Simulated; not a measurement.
# Ion-sphere estimate of the Ewald energy and its pressure in fcc platinum

A plane-wave calculation of platinum builds its total energy from large terms of opposite sign. One of them, the Ewald term, depends only on the charge and positions of the pseudo-ions, so it can be estimated by hand. The estimate serves as a check on the units and charge used by a code, and shows how strongly this term alone pulls the crystal together.

## From the lattice to one sphere

In a periodic crystal the average, or $G=0$, parts of the ion-ion, ion-electron and electron-electron Coulomb energies each contain a divergent piece. The three pieces cancel in a neutral cell, and a plane-wave code drops them. The ion-ion term that remains is the energy of point charges $Ze$ in a uniform background of opposite charge. The real, non-uniform electron density enters through other terms.

The approximation is to replace the polyhedral Wigner-Seitz cell around each ion by a sphere of the same volume $V_a$:

$$r_s=\left(\frac{3V_a}{4\pi}\right)^{1/3}$$

Each sphere is neutral and has no field outside, so the interaction between spheres is set to zero. Two energies are left. The ion attracts the background in its own sphere:

$$E_1=-\frac{Z^2e^2}{4\pi\varepsilon_0}\,\frac{3}{r_s^3}\int_0^{r_s} r\,dr=-\frac{3}{2}\,\frac{Z^2e^2}{4\pi\varepsilon_0 r_s}$$

The background repels itself. Building it up shell by shell gives

$$E_2=\frac{Z^2e^2}{4\pi\varepsilon_0}\,\frac{3}{r_s^6}\int_0^{r_s} r^4\,dr=\frac{3}{5}\,\frac{Z^2e^2}{4\pi\varepsilon_0 r_s}$$

The sum is

$$E=-\frac{9}{10}\,\frac{Z^2e^2}{4\pi\varepsilon_0 r_s}$$

At fixed $Z$ this varies as $V_a^{-1/3}$, and therefore

$$P=-\frac{dE}{dV_a}=\frac{E}{3V_a}$$

## Numbers for platinum

| quantity | symbol | value | unit | origin |
| --- | --- | --- | --- | --- |
| volume an atom | $V_a$ | 15.039 | Å³ | computed [1] |
| valence charge of the Pt pseudo-ion | $Z$ | 18 | e | property of the data set used in the run |

[1] Computed: unnamed code, plane-wave PAW DFT, PBEsol; relaxation of a reference phase for chemical potentials.

Constants: $e^2/4\pi\varepsilon_0$ = 14.4 eV Å; 160.22 GPa per eV/Å³.

The volume comes from a relaxation with these settings:

The runs behind the computed values (settings):

| task | program | k mesh | cutoff | occupations | volume an atom (Å³) |
| --- | --- | --- | --- | --- | --- |
| relaxation | unnamed code | 17×17×17 | 420 eV | fermi-dirac 0.05 eV | 15.039 |

The radius of the sphere is

$$r_s=\left(\frac{3\times15.039\ \text{Å}^3}{4\pi}\right)^{1/3}=1.5312\ \text{Å}$$

The attraction of the ion to its sphere is

$$E_1=-1.5\times18^2\times\frac{14.400\ \text{eV Å}}{1.5312\ \text{Å}}=-4570.5\ \text{eV}$$

The self-energy of the sphere is

$$E_2=0.6\times18^2\times\frac{14.400\ \text{eV Å}}{1.5312\ \text{Å}}=1828.2\ \text{eV}$$

Together they give, for each atom,

$$E=-4570.5\ \text{eV}+1828.2\ \text{eV}=-2742.3\ \text{eV}$$

The pressure follows with the conversion from eV/Å³ to GPa:

$$P=\frac{-2742.3\ \text{eV}}{3\times15.039\ \text{Å}^3}\times160.22\ \frac{\text{GPa}}{\text{eV/Å}^3}=-9738\ \text{GPa}$$

The negative sign means that this term favours contraction. In the crystal near equilibrium, the other terms of the total energy balance it.

## Which way the sphere errs

Spheres of the full atomic volume overlap in places and leave gaps in others, so their interaction is not exactly zero. The sign of the resulting error can be derived.

Write $u=Z^2e^2/(4\pi\varepsilon_0r_s)$, and spread each point ion evenly over a ball of radius $r_s$. Three things change:

- Each ball acquires a self-energy of $\frac{3}{5}u$, which a point ion in the Ewald sum doesn't have.
- The attraction to the background within the ball weakens from $-\frac{3}{2}u$ to $-\frac{6}{5}u$, a rise of $\frac{3}{10}u$. Outside the ball the potential is unchanged.
- The repulsion between ions falls by some amount $\Delta\ge0$ an atom, because overlapping balls repel less than point charges at their centres.

If $W$ is the total electrostatic energy an atom of the balls and the background, the exact energy of the point ions is

$$E_{\text{exact}}=-\frac{9}{10}u+W+\Delta$$

$W$ is the energy of an electric field and can't be negative. The ion-sphere result is therefore a lower bound: the exact lattice sum must be less negative.

The size of the shift is not derived here. For close-packed lattices it is known to be small, roughly half a percent, which here means some 10 to 15 eV. The cell of fcc is compact and has cubic symmetry, which keeps the field outside it weak.

The Ewald sum uses the same volume and ionic charge, so an error of PBEsol in the volume does not affect this test. Rounding in the inputs and in $r_s$ matters by well under 1 eV.

## What the number describes

The energy belongs to the chosen pseudo-ion, not to platinum as a substance. It scales as $Z^2$, so a data set with 10 valence electrons instead of 18 would give only about three tenths of it at the same volume. It can't be read as a cohesive energy, nor its pressure as one that could be measured on the metal.

## Committed value

The electrostatic energy is **−2742 eV an atom**, with an error bar of **+20 eV and −1 eV**. The bar is one-sided because the model gives a lower bound. Its upper part covers the expected shift with some margin, and its lower part allows for rounding. The exact sum is expected above the committed value, within the upper part of the bar.

The corresponding pressure is −9738 GPa. Since $P=E/3V_a$ also holds for the exact lattice sum, its magnitude may be too large by the same fraction, at most about 70 GPa within this bar.

## The bar held, but the value sat at its edge

| quantity | model | reference value | unit | model less reference |
| --- | --- | --- | --- | --- |
| electrostatic energy an atom, against the Ewald sum of the run | −2742.3 | −2729.6 (a) | eV | −13 (−0.5 %) |

(a) Full calculation, as in [1].

The Ewald sum lies inside the error bar, 12.7 eV above the committed value. That is a weak success. The working had shown that the ion-sphere energy is a lower bound, so −2742 eV was the end of the likely range and not its best guess. The width of the bar also leaned on the known behaviour of close-packed lattices, so the test confirms that knowledge more than it tests the derivation.

The miss comes from the shape of the cell. The run's sum uses the same volume and ionic charge, and rounding accounts for well under 1 eV. Neither the functional nor the k mesh enters the sum once the volume is fixed. What remains is the part the sphere leaves out, $W+\Delta$ in the earlier expression: the field energy of the overlapping balls in their background, and the repulsion lost where they overlap. Both raise the energy, as found. They are small because the face-centred cubic cell is nearly a sphere. The pressure is too negative by the same half a percent, roughly 50 GPa.

## What the sphere cannot decide

The model knows only the volume, so it gives every crystal structure of the same density the same energy. The 13 eV it misses is far larger than the usual total-energy differences between structures of a metal.

Only the divergent $G=0$ parts of the Coulomb energies cancel. A pseudo-ion is not a point charge near its centre, and this leaves a finite remainder that belongs to the ion-electron energy. The Ewald term therefore has a meaning only in sum with the Hartree and ion-electron terms. Those two together cancel most of its pressure, and the kinetic and exchange-correlation energies, taken together, balance the rest.

The starting structure of the run came from the Crystallography Open Database.

The next calculation by hand would be the lattice sum itself, for point charges on the face-centred cubic sites. It would make both the energy and the pressure less negative and, at this volume and charge, would leave only rounding between the estimate and the run. Adding the other electrostatic terms would then make the pressure far less negative still.

Run time: 8.9 s on 1 thread of Arm Neoverse V2, shared host (cell relaxation, PBEsol, Pt, 1 atom, k-mesh 17×17×17, cutoff 420 eV).
